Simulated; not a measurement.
# Bands by layer and vacuum level of bilayer AlClO, part 2 of 4

Wanted: the bands by layer, the work function or ionisation potential, and valence spectra of bilayer AlClO.

DFT, LDA, plane-wave PAW, default files, scalar-relativistic.

So far, gap on the k-mesh (eV): step 2 (the crystal that the slab is cut from) 3.29.

## Step 3: Relaxation

System of this step: AlClO. The cell holds 12 atoms: 4 Cl, 4 Al and 4 O. Cell: a = 3.610 Å, b = 3.620 Å, c = 27.272 Å, α = 90.0°, β = 90.0°, γ = 90.0°. It derives from AlClO. How the cell was made: sheets cut from a layered crystal; 2 sheets. Regions: L1, 1 atom (1 Cl); L2, 2 atoms (1 O and 1 Al); L3, 2 atoms (1 Al and 1 O); rest, 7 atoms (3 Cl, 2 Al and 2 O). Vacuum lies along c.

The cut or typed positions aren't at rest, and spectra shift with geometry, so the relaxation comes first. A dispersion term is on, which sets the spacing of the sheets. Its parameters are those fitted for PBE, a rough choice beside LDA, which binds strongly by itself.

Input file input.yaml:

```yaml
crystal:
  lattice:
    - [3.61, 0.0, 0.0]
    - [0.0, 3.62, 0.0]
    - [0.0, 0.0, 27.272]
  atoms:
    - { symbol: Cl, position: [0.5, 0.5, 0.724992666] }
    - { symbol: Al, position: [0.0, 0.5, 0.660307275] }
    - { symbol: O, position: [0.0, 0.0, 0.657494867] }
    - { symbol: O, position: [0.5, 0.5, 0.623745967] }
    - { symbol: Al, position: [0.5, 0.0, 0.620933558] }
    - { symbol: Cl, position: [0.0, 0.0, 0.556248167] }
    - { symbol: Cl, position: [0.5, 0.5, 0.443751833] }
    - { symbol: Al, position: [0.0, 0.5, 0.379066442] }
    - { symbol: O, position: [0.0, 0.0, 0.376254033] }
    - { symbol: O, position: [0.5, 0.5, 0.342505133] }
    - { symbol: Al, position: [0.5, 0.0, 0.339692725] }
    - { symbol: Cl, position: [0.0, 0.0, 0.275007334] }
kpoints:
  mp_grid: { grid: [6, 6, 1] }
scf:
  occupations: { method: fermi_dirac, width: 0.02 }
  n_extra_bands: 11
hamiltonian:
  xc: lda
  pseudopotentials: { kind: paw }
  dispersion: d3bj
output:
  forces: true
  write_potential: true
  volumetric_format: []
relax:
  f_tol: 0.03
  max_steps: 45
```

On the command line:

```bash
$ dft run input.yaml --threads 4 --pin off --max-ram 8192MiB --backend cpu --events-out ev --progress --plain --runs-dir out
```

Numbers of over 12 decimals in the logs are rounded to 6 here.

The log of the run:

```text
Warning: the engine holds no damping parameters fitted to this dispersion correction and functional, so the run takes those fitted to pbe (hamiltonian.dispersion, under Limitations)
[...]
Crystal: 12 atoms, lattice volume = 356.396 Å³
Basis set: ecut = 420 eV, 6915 PW (Γ)
Bands: 43, of which v1, the nominal top of the filled ones, is band 32 counted from 1 (31 counted from 0)
Symmetry: 8 space group operations
[...]
k-points: 16 of 36
[...]
SCF iter   1: F=—  HF=-8466.297657 eV  |F-HF|=—  |Δ(HF+E_count)|=         —  Δρ=7.75e-3  dr2=2.13e-1  ethr=1.77e-3  ⟨swp⟩=9.6  Hψ=3960  notcnv=0  defer=1
[...]
SCF iter   6: F=-8466.232712 eV  HF=-8466.232716 eV  |F-HF|=3.58e-6  |Δ(HF+E_count)|=   3.26e-6  Δρ=4.18e-5  dr2=5.11e-6  ethr=2.27e-8  ⟨swp⟩=10.6  Hψ=6421  notcnv=0
SCF 1 converged in 6 iterations: F = -8466.232712 eV  dr2 = 5.11e-6
[...]
relax step   1: F+E_penalty+E_count = -8466.23271229 eV  Δ(F+E_penalty+E_count) = +0.000e0 eV  max|allowed force component| = 2.695e0 eV/Å  Δτ_max = 0.0000 Å  (6 SCF iters, dr2 threshold 2.25e-5 eV, accepted)
[...]
iter 1 solved again at ethr=7.31e-4 eV; its pass at ethr=3.10e-3 eV (dr2=4.68e-1 eV) is discarded
[...]
SCF iter   6: F=-8467.163953 eV  HF=-8467.163958 eV  |F-HF|=4.47e-6  |Δ(HF+E_count)|=   1.38e-5  Δρ=5.94e-5  dr2=8.60e-6  ethr=1.45e-7  ⟨swp⟩=13.2  Hψ=7237  notcnv=0
SCF 2 converged in 6 iterations: F = -8467.163953 eV  dr2 = 8.60e-6
[...]
relax step   2: F+E_penalty+E_count = -8467.16395312 eV  Δ(F+E_penalty+E_count) = -9.312e-1 eV  max|allowed force component| = 1.921e0 eV/Å  Δτ_max = 0.1929 Å  (6 SCF iters, dr2 threshold 1.00e-4 eV, accepted)
[...]
SCF iter   6: F=-8467.918849 eV  HF=-8467.918849 eV  |F-HF|=4.31e-7  |Δ(HF+E_count)|=   2.33e-6  Δρ=2.54e-5  dr2=1.59e-6  ethr=3.98e-8  ⟨swp⟩=12.6  Hψ=6543  notcnv=0
SCF 3 converged in 6 iterations: F = -8467.918849 eV  dr2 = 1.59e-6
  Residual-converged pass: ⟨swp⟩=1.0  Hψ=752  notcnv=0  max |occ|·‖R‖ = 7.0e-9 eV (tolerance 1.0e-8 eV)  dr2=1.59e-6  dr2_onsite=3.70e-8  max |Δocc| = 0.0e0
relax step   3: F+E_penalty+E_count = -8467.91884945 eV  Δ(F+E_penalty+E_count) = -7.549e-1 eV  max|allowed force component| = 4.303e-1 eV/Å  Δτ_max = 0.1947 Å  (6 SCF iters, dr2 threshold 1.00e-4 eV, accepted)
[...]
relax step   4: F+E_penalty+E_count = -8468.00054184 eV  Δ(F+E_penalty+E_count) = -8.169e-2 eV  max|allowed force component| = 2.218e-1 eV/Å  Δτ_max = 0.0850 Å  (6 SCF iters, dr2 threshold 1.16e-5 eV, accepted)
[...]
relax step   5: F+E_penalty+E_count = -8468.05824189 eV  Δ(F+E_penalty+E_count) = -5.770e-2 eV  max|allowed force component| = 9.643e-2 eV/Å  Δτ_max = 0.1944 Å  (7 SCF iters, dr2 threshold 3.08e-6 eV, accepted)
[...]
relax step   6: F+E_penalty+E_count = -8468.06255254 eV  Δ(F+E_penalty+E_count) = -4.311e-3 eV  max|allowed force component| = 8.345e-2 eV/Å  Δτ_max = 0.1237 Å  (7 SCF iters, dr2 threshold 1.76e-6 eV, accepted)
[...]
relax step   7: F+E_penalty+E_count = -8468.06580343 eV  Δ(F+E_penalty+E_count) = -3.251e-3 eV  max|allowed force component| = 1.264e-2 eV/Å  Δτ_max = 0.0469 Å  (6 SCF iters, dr2 threshold 1.32e-6 eV, accepted)
[...]
SCF iter   2: F=-8468.065804 eV  HF=-8468.065804 eV  |F-HF|=1.14e-8  |Δ(HF+E_count)|=   9.65e-9  Δρ=6.61e-6  dr2=9.50e-8  ethr=1.56e-10  ⟨swp⟩=8.2  Hψ=5155  notcnv=0
SCF 8 converged in 2 iterations: F = -8468.065804 eV  dr2 = 9.50e-8
relax step   8: F+E_penalty+E_count = -8468.06580353 eV  Δ(F+E_penalty+E_count) = -1.039e-7 eV  max|allowed force component| = 1.265e-2 eV/Å  Δτ_max = 0.0000 Å  (2 SCF iters, accepted)
NSCF: frozen V_eff on 16 k-points
the band table was solved once a step of the walk had ended and its energy, with any forces and stress, was formed, with the checks that follow a solve (4681 applications of the Hamiltonian). They found nothing against the state; the energy, forces and stress were not computed again (output.eigenvalues in the input reference)
WARN: The output density's exchange-correlation potential varies sharply where the density is thin. Do not read a vacuum level from v_tot or v_xc, or from such a field of the output density. On a cell that repeats whose density bears no net charge and no dipole along the vacuum's axis use v_es (v_loc + v_h of the components); under efield.dipole_correction with no amplitude use v_es + v_field, which holds any externa [...]
SCF converged after 2 iterations
Free energy (F): -8468.065804 eV
[...]
Internal energy: -8468.065804 eV  (E = F + TS)
E sigma→0 (E₀):  -8468.065804 eV
Fermi energy:    0.080747 eV
[...]
--- Forces (eV/Å), atoms counted from 1 ---
  atom   1  Cl    -0.00000000     0.00000000    -0.01264669
  atom   2  Al     0.00000000     0.00000000     0.01245986
  atom   3  O     -0.00000000     0.00000000    -0.00157202
  atom   4  O     -0.00000000     0.00000000     0.00921373
  atom   5  Al    -0.00000000     0.00000000    -0.00215063
  atom   6  Cl    -0.00000000     0.00000000    -0.00987526
  atom   7  Cl    -0.00000000     0.00000000     0.00987526
  atom   8  Al    -0.00000000     0.00000000     0.00215063
  atom   9  O     -0.00000000     0.00000000    -0.00921373
  atom  10  O     -0.00000000     0.00000000     0.00157202
  atom  11  Al     0.00000000     0.00000000    -0.01245986
  atom  12  Cl    -0.00000000     0.00000000     0.01264669
  max |Σ_I F_I| component: 3.47e-18 eV/Å
--- Band table (eV; the first three rows and the last of 16) ---
  k-point 0: bands = [... 28 lower, -2.3172, -2.3019, -2.0222, -2.0043, 2.1033, 2.4508, 2.6717, 2.7412, ... 7 higher]
  k-point 1: bands = [... 28 lower, -2.7530, -2.6818, -1.9932, -1.9658, 2.6848, 2.8726, 3.0331, 3.1269, ... 7 higher]
  k-point 2: bands = [... 28 lower, -2.9462, -2.6480, -2.2251, -2.0265, 3.5680, 3.6220, 3.6287, 3.6863, ... 7 higher]
  k-point 15: bands = [... 28 lower, -2.8710, -2.8710, -2.6424, -2.6424, 4.9671, 4.9671, 5.1097, 5.1097, ... 7 higher]
--- Relaxed structure (8 steps of the walk, 8 accepted, 0 SCFs on fresh bases) ---
  F+E_penalty+E_count = -8468.06580353 eV   max|allowed force component| = 1.265e-2 eV/Å
  atoms:
    - { symbol: Cl, position: [0.5, 0.5, 0.711212] }
    - { symbol: Al, position: [0, 0.5, 0.654266] }
    - { symbol: O, position: [0, 0, 0.639462] }
    - { symbol: O, position: [0.5, 0.5, 0.610286] }
    - { symbol: Al, position: [0.5, 0, 0.595483] }
    - { symbol: Cl, position: [0, 0, 0.539025] }
    - { symbol: Cl, position: [0.5, 0.5, 0.460975] }
    - { symbol: Al, position: [0, 0.5, 0.404517] }
    - { symbol: O, position: [0, 0, 0.389714] }
    - { symbol: O, position: [0.5, 0.5, 0.360538] }
    - { symbol: Al, position: [0.5, 0, 0.345734] }
    - { symbol: Cl, position: [0, 0, 0.288788] }
```

Elapsed: 24 s, on 4 threads of AMD EPYC 7B13 (Zen 3), shared host; peak memory 0.83 GiB; 87 s of CPU time.

The steps of the relaxation:

| step | energy less that of the first step (eV) | largest force component (eV/Å) |
| --- | --- | --- |
| 1 | 0.0000 | 2.6946 |
| 2 | -0.9312 | 1.9206 |
| 3 | -1.6861 | 0.4303 |
| 4 | -1.7678 | 0.2218 |
| 5 | -1.8255 | 0.0964 |
| 6 | -1.8298 | 0.0834 |
| 7 | -1.8331 | 0.0126 |
| 8 | -1.8331 | 0.0126 |

The run keeps the 8 symmetry operations that it works with, so distortions that break them were not tested.

The atoms that moved most (Å):

| atom | dx | dy | dz | length |
| --- | --- | --- | --- | --- |
| Al8 | 0.000 | 0.000 | 0.694 | 0.694 |
| Al5 | 0.000 | 0.000 | -0.694 | 0.694 |
| O3 | 0.000 | 0.000 | -0.492 | 0.492 |
| O10 | 0.000 | 0.000 | 0.492 | 0.492 |
| Cl7 | 0.000 | 0.000 | 0.470 | 0.470 |
| Cl6 | 0.000 | 0.000 | -0.470 | 0.470 |
| Cl12 | 0.000 | 0.000 | 0.376 | 0.376 |
| Cl1 | 0.000 | 0.000 | -0.376 | 0.376 |

A gap read on the k-mesh alone can miss the band edges.

This step gave:

| Item | Value |
| --- | --- |
| free energy | -8468.0658 eV |
| Fermi energy | 0.08075 eV |
| gap on the k-mesh | 4.069 eV |
| ionisation potential, upper face | 7.962 eV |
| upper vacuum level less the lowest empty level (Kohn–Sham affinity) | 3.893 eV |
| ionisation potential, lower face | 7.962 eV |

Moves this large partly reflect the lattice, which isn't this functional's own: the parent crystal stands at -7.8 GPa.

## Step 4: Layer-resolved bands, DOS and potential

This is the main run. States are solved along the surface zone's path and weighed by where they lie along the normal, since photoemission sees the top layers.

Input file input.yaml:

```yaml
crystal:
  lattice:
    - [3.61, 0.0, 0.0]
    - [0.0, 3.62, 0.0]
    - [0.0, 0.0, 27.272]
  atoms:
    - { symbol: Cl, position: [0.5, 0.5, 0.7112121132] }
    - { symbol: Al, position: [0.0, 0.5, 0.6542661722] }
    - { symbol: O, position: [0.0, 0.0, 0.6394621405] }
    - { symbol: O, position: [0.5, 0.5, 0.6102856158] }
    - { symbol: Al, position: [0.5, 0.0, 0.5954831023] }
    - { symbol: Cl, position: [0.0, 0.0, 0.539024555] }
    - { symbol: Cl, position: [0.5, 0.5, 0.460975445] }
    - { symbol: Al, position: [0.0, 0.5, 0.4045168977] }
    - { symbol: O, position: [0.0, 0.0, 0.3897143842] }
    - { symbol: O, position: [0.5, 0.5, 0.3605378595] }
    - { symbol: Al, position: [0.5, 0.0, 0.3457338278] }
    - { symbol: Cl, position: [0.0, 0.0, 0.2887878868] }
kpoints:
  mp_grid: { grid: [8, 8, 1] }
scf:
  occupations: { method: fermi_dirac, width: 0.02 }
  n_extra_bands: 12
hamiltonian:
  xc: lda
  pseudopotentials: { kind: paw }
output:
  forces: true
  write_potential: true
  volumetric_format: []
  efg: { contact_densities: true }
  dos:
    projected: true
    de: 0.05
    e_range: [-30, 12]
    method: { smearing: { sigma: 0.12, scheme: gaussian } }
  eigenstates:
    kpoints:
      - [0.5, 0.0, 0.0]
      - [0.45, 0.0, 0.0]
      - [0.4, 0.0, 0.0]
      - [0.35, 0.0, 0.0]
      - [0.3, 0.0, 0.0]
      - [0.25, 0.0, 0.0]
      # [... 28 more points ...]
      - [0.5, 0.125, 0.0]
      - [0.5, 0.0625, 0.0]
    e_range: [-8.0, 6.0]
    unfold:
      supercell_matrix: [[1, 0, 0], [0, 1, 0], [0, 0, 1]]
      layers:
        axis: 3
        edges: [0.142118, 0.375126, 0.413661, 0.586339, 0.624873, 0.857882]
```

The log of the run:

```text
[...]
Crystal: 12 atoms, lattice volume = 356.396 Å³
Basis set: ecut = 420 eV, 6915 PW (Γ)
Bands: 44, of which v1, the nominal top of the filled ones, is band 32 counted from 1 (31 counted from 0)
Symmetry: 8 space group operations
[...]
k-points: 25 of 64
[...]
SCF iter   1: F=—  HF=-8465.920284 eV  |F-HF|=—  |Δ(HF+E_count)|=         —  Δρ=7.41e-3  dr2=1.85e-1  ethr=1.77e-3  ⟨swp⟩=10.7  Hψ=6679  notcnv=0  defer=3
[...]
SCF iter   8: F=-8465.866043 eV  HF=-8465.866043 eV  |F-HF|=2.91e-9  |Δ(HF+E_count)|=   4.57e-8  Δρ=2.32e-6  dr2=1.55e-8  ethr=1.56e-10  ⟨swp⟩=23.5  Hψ=10724  notcnv=0
the search or the solves at the SCF's close seem to have found levels that the self-consistency loop had missed (the run counts 1). By its estimate they hold under 1e-12 electrons; where the run keeps them, the occupations were computed again with them
SCF 1 converged in 8 iterations: F = -8465.866043 eV  dr2 = 1.55e-8
[...]
SCF converged after 8 iterations
Free energy (F): -8465.866043 eV
[...]
Internal energy: -8465.866043 eV  (E = F + TS)
E sigma→0 (E₀):  -8465.866043 eV
Fermi energy:    0.087210 eV
[...]
--- Forces (eV/Å), atoms counted from 1 ---
  atom   1  Cl    -0.00000000     0.00000000     0.07958610
  atom   2  Al     0.00000000     0.00000000     0.06127452
  atom   3  O     -0.00000000     0.00000000     0.00593316
  atom   4  O     -0.00000000     0.00000000     0.01788882
  atom   5  Al    -0.00000000     0.00000000     0.01844850
  atom   6  Cl    -0.00000000     0.00000000    -0.01141264
  atom   7  Cl    -0.00000000     0.00000000     0.01141264
  atom   8  Al    -0.00000000     0.00000000    -0.01844850
  atom   9  O     -0.00000000     0.00000000    -0.01788882
  atom  10  O     -0.00000000     0.00000000    -0.00593316
  atom  11  Al     0.00000000     0.00000000    -0.06127452
  atom  12  Cl    -0.00000000     0.00000000    -0.07958610
  max |Σ_I F_I| component: 1.39e-17 eV/Å
[...]
atom   1  Cl V_zz =   +13.250159   η = 0.7006   by run symmetry: allowed
            electrostatic potential = -1769.292993 V   contact ρ = 23905.554337 e/Å³
  atom   2  Al V_zz =    -4.026773   η = 0.3492   by run symmetry: allowed
            electrostatic potential = -1219.203109 V   contact ρ = 9978.739351 e/Å³
  atom   3  O  V_zz =    -4.955548   η = 0.6395   by run symmetry: allowed
            electrostatic potential = -613.749329 V   contact ρ = 2123.333603 e/Å³
  atom   4  O  V_zz =    -4.930621   η = 0.6332   by run symmetry: allowed
            electrostatic potential = -613.745573 V   contact ρ = 2123.332452 e/Å³
  atom   5  Al V_zz =    -3.983645   η = 0.3595   by run symmetry: allowed
            electrostatic potential = -1219.225437 V   contact ρ = 9978.767207 e/Å³
  atom   6  Cl V_zz =   +12.985833   η = 0.7111   by run symmetry: allowed
            electrostatic potential = -1769.247737 V   contact ρ = 23905.919684 e/Å³
  atom   7  Cl V_zz =   +12.985833   η = 0.7111   by run symmetry: allowed
            electrostatic potential = -1769.247737 V   contact ρ = 23905.919684 e/Å³
  atom   8  Al V_zz =    -3.983645   η = 0.3595   by run symmetry: allowed
            electrostatic potential = -1219.225437 V   contact ρ = 9978.767207 e/Å³
  atom   9  O  V_zz =    -4.930621   η = 0.6332   by run symmetry: allowed
            electrostatic potential = -613.745573 V   contact ρ = 2123.332452 e/Å³
  atom  10  O  V_zz =    -4.955548   η = 0.6395   by run symmetry: allowed
            electrostatic potential = -613.749329 V   contact ρ = 2123.333603 e/Å³
  atom  11  Al V_zz =    -4.026773   η = 0.3492   by run symmetry: allowed
            electrostatic potential = -1219.203109 V   contact ρ = 9978.739351 e/Å³
  atom  12  Cl V_zz =   +13.250159   η = 0.7006   by run symmetry: allowed
            electrostatic potential = -1769.292993 V   contact ρ = 23905.554337 e/Å³
--- Band table (eV; the first three rows and the last of 25) ---
  k-point 0: bands = [... 28 lower, -2.3173, -2.3020, -2.0224, -2.0044, 2.1032, 2.4508, 2.6717, 2.7411, ... 8 higher]
  k-point 1: bands = [... 28 lower, -2.6024, -2.5450, -1.9792, -1.9748, 2.4536, 2.6998, 2.8885, 2.9748, ... 8 higher]
  k-point 2: bands = [... 28 lower, -2.8925, -2.7586, -2.0849, -1.9720, 3.1955, 3.2770, 3.3496, 3.4443, ... 8 higher]
  k-point 24: bands = [... 28 lower, -2.8710, -2.8710, -2.6425, -2.6425, 4.9670, 4.9670, 5.1097, 5.1097, ... 8 higher]
```

It took 15 s on 4 threads; peak memory 0.98 GiB; 55 s of CPU time.

Numbers from this step:

```
free energy                                    : -8465.8660 eV
Fermi energy                                   : 0.08721 eV
gap on the k-mesh                              : 4.075 eV
share of occupied states in no projected shell : 0.0073 of the occupied states in the window
ionisation potential, upper face               : 7.968 eV
ionisation potential, lower face               : 7.968 eV
```

A(k,E), total over k along the path and E. Zero: valence-band maximum.

Ten even steps from '0' (0.0 eV⁻¹) to '9' (13.1 eV⁻¹), each cell a mean:
```
4332220000100000000141000000000002444
0001122100000014444300000000000000000
0000002321002330000000000000000000000
0000000022332100000000000000000000000
0000000001110000000000000000000000000
0000000000000000000000000000000000000
0000000000000000000000000000000000000
0000000000000000000000000000000000000
0000000000000000000000000000000000000
0000000000000000000000000000000000000
0000000000000000000000000000000000000
1111222222222221100000000000000000011
7666544444432112233333333332222346777
1122333344456654322211111357777653211
2222222444444576666664456531111111222
2221122222223434422238853334344443222
0001112333321112232442243100002321000
0001443321121000257421013566643223300
1244221000002334310134444333343100241
9854322223444440000000000000001343239
4455432221100002100000000000000001374
0000012222221000124310000000000002300
```
Columns: k along the path (Å⁻¹) from 0 to 3.48 (not evenly spaced); rows upwards: E (eV) from -5.64 to 6.41.

A(k,E), top over k along the path and E. Zero: valence-band maximum.

Ten even steps from '0' (0.01 eV⁻¹) to '9' (3.48 eV⁻¹), each cell a mean:
```
4332220000100000001240000000000003444
0000122100000014433200000000000000000
0000001320001330000000000000000000000
0000000023333100000000000000000000000
0000000001110000000000000000000000000
0000000000000000000000000000000000000
0000000000000000000000000000000000000
0000000000000000000000000000000000000
0000000000000000000000000000000000000
0000000000000000000000000000000000000
0000000000000000000000000000000000000
2211111111111111000000000000000000012
5555555555553111222222333332222347765
1122223333345654333222112356666642211
2222222444444676666675466431111111222
2221121122123334422238943333344443222
0000112223321012232441143100002321000
0001333321120000256321002567743123300
1244221000001223310123333322233100141
9854322223334440000000000000000233239
3344432221100002100000000000000001363
0000012222221000023310000000000002300
```
Columns: k along the path (Å⁻¹) from 0 to 3.48 (not evenly spaced); rows upwards: E (eV) from -5.64 to 6.41.

A(k,E), middle over k along the path and E. Zero: valence-band maximum.

Values in eV⁻¹, 12 rows by 16 columns, each cell a mean:
```
0.76 0.55 0.60 0.12 0.18 0.12 0.77 1.47 1.54 0.45 0.05 0.06 0.07 0.09 0.38 0.81
0.02 0.03 0.21 0.76 0.67 0.95 0.71 0.16 0.09 0.02 0.02 0.02 0.02 0.02 0.02 0.02
0.01 0.01 0.02 0.12 0.36 0.18 0.03 0.02 0.02 0.01 0.01 0.01 0.01 0.01 0.01 0.01
0.01 0.01 0.01 0.02 0.03 0.02 0.02 0.02 0.01 0.01 0.01 0.01 0.01 0.01 0.01 0.01
0.02 0.02 0.02 0.02 0.03 0.02 0.02 0.02 0.02 0.02 0.02 0.02 0.02 0.02 0.02 0.02
0.07 0.07 0.08 0.08 0.08 0.08 0.06 0.05 0.05 0.04 0.04 0.03 0.03 0.03 0.04 0.06
2.47 2.30 1.83 1.58 1.44 1.15 0.96 1.08 1.04 1.06 1.02 0.52 0.28 0.42 1.32 2.41
0.73 1.03 1.40 1.82 2.05 2.13 2.11 2.23 1.88 0.98 1.12 1.86 2.15 2.29 1.76 0.79
0.76 0.63 0.85 1.21 1.36 1.74 1.84 1.16 1.57 2.57 1.38 0.95 0.90 0.71 0.66 0.80
0.08 0.41 0.79 0.62 0.46 0.22 0.36 1.11 1.05 0.58 1.73 2.08 1.66 1.10 0.80 0.17
1.18 1.20 0.88 0.55 0.56 0.69 0.61 0.18 0.22 0.60 0.55 0.40 0.77 1.18 0.90 1.00
0.85 0.53 0.32 0.23 0.16 0.10 0.12 0.26 0.24 0.05 0.03 0.03 0.03 0.06 0.49 0.96
```
Columns: k along the path (Å⁻¹) from 0 to 3.48 (not evenly spaced); rows upwards: E (eV) from -5.64 to 6.41.

Peaks of A(k,E) at the labelled points: for each region the eleven nearest the zero at most, each over 6 % of that point's highest, and the highest may be left out; weight and spread sum the levels within three half widths or 0.3 eV, so near peaks share levels. Peaks of the spectral function, the first 40 of 104 rows:

```csv
point,weight on,E (eV),A (1/eV),weight near the peak,rms spread of levels (eV)
X,total,-4.88,9.074,4,0.145
X,total,-4.58,10.38,4,0.116
X,total,-4.22,25.2,8,0.062
X,total,-2.06,8.375,2,0
X,total,-1.7,8.367,2,0
X,total,-0.74,9.065,4,0.135
X,total,-0.46,11.27,8,0.203
X,total,-0.32,12.24,6,0.114
X,total,-0.2,10.93,6,0.114
X,total,6.2,10.17,4,0.066
X,total,6.3,10.23,4,0.066
X,top,-4.88,1.407,0.896,0.133
X,top,-4.58,3.077,1.285,0.116
X,top,-4.22,6.212,2.091,0.067
X,top,-2.06,1.94,0.459,0
X,top,-1.7,2.303,0.556,0
X,top,-0.74,2.577,1,0.133
X,top,-0.46,2.133,2,0.239
X,top,-0.18,4.133,1.407,0.127
X,top,6.18,3.494,1.011,0.051
X,middle,-4.88,3.948,1.178,0.113
X,middle,-4.6,1.437,1.619,0.23
X,middle,-4.34,2.666,1.206,0.129
X,middle,-4.26,2.789,0.986,0.062
X,middle,-2.06,2.292,0.553,0
X,middle,-1.7,1.778,0.414,0
X,middle,-0.72,2.309,1.247,0.129
X,middle,-0.32,8.657,2.775,0.064
X,middle,6.32,3.983,1.031,0.02
Γ,total,-3.06,5.04,3,0.127
Γ,total,-2.78,11.21,4,0.128
Γ,total,-2,5.905,2,0.069
Γ,total,-1.88,6.591,4,0.139
Γ,total,-1.68,9.361,4,0.158
Γ,total,-1.44,5.676,4,0.208
Γ,total,-1.18,5.781,4,0.214
Γ,total,-0.9,11.38,4,0.127
Γ,total,-0.6,5.841,5,0.242
Γ,total,-0.34,9.147,4,0.192
Γ,total,-0.04,8.677,3,0.136
```

[end of part 2 of 4]

[Logs are printed without paths, hosts, clocks, repeated set-up lines and the standing remarks that a program may print on its own settings, such as how far it seeks lower states.]

[Hosts, paths, dates, database ids (printed as entryN), source tags and the programs' standing remarks are cut or masked in the printed files.]

[Maps of the electrostatic potential energy from the program leave out the sawtooth potential of an applied field or a dipole correction, so their vacuum need not be flat; work functions include it.]
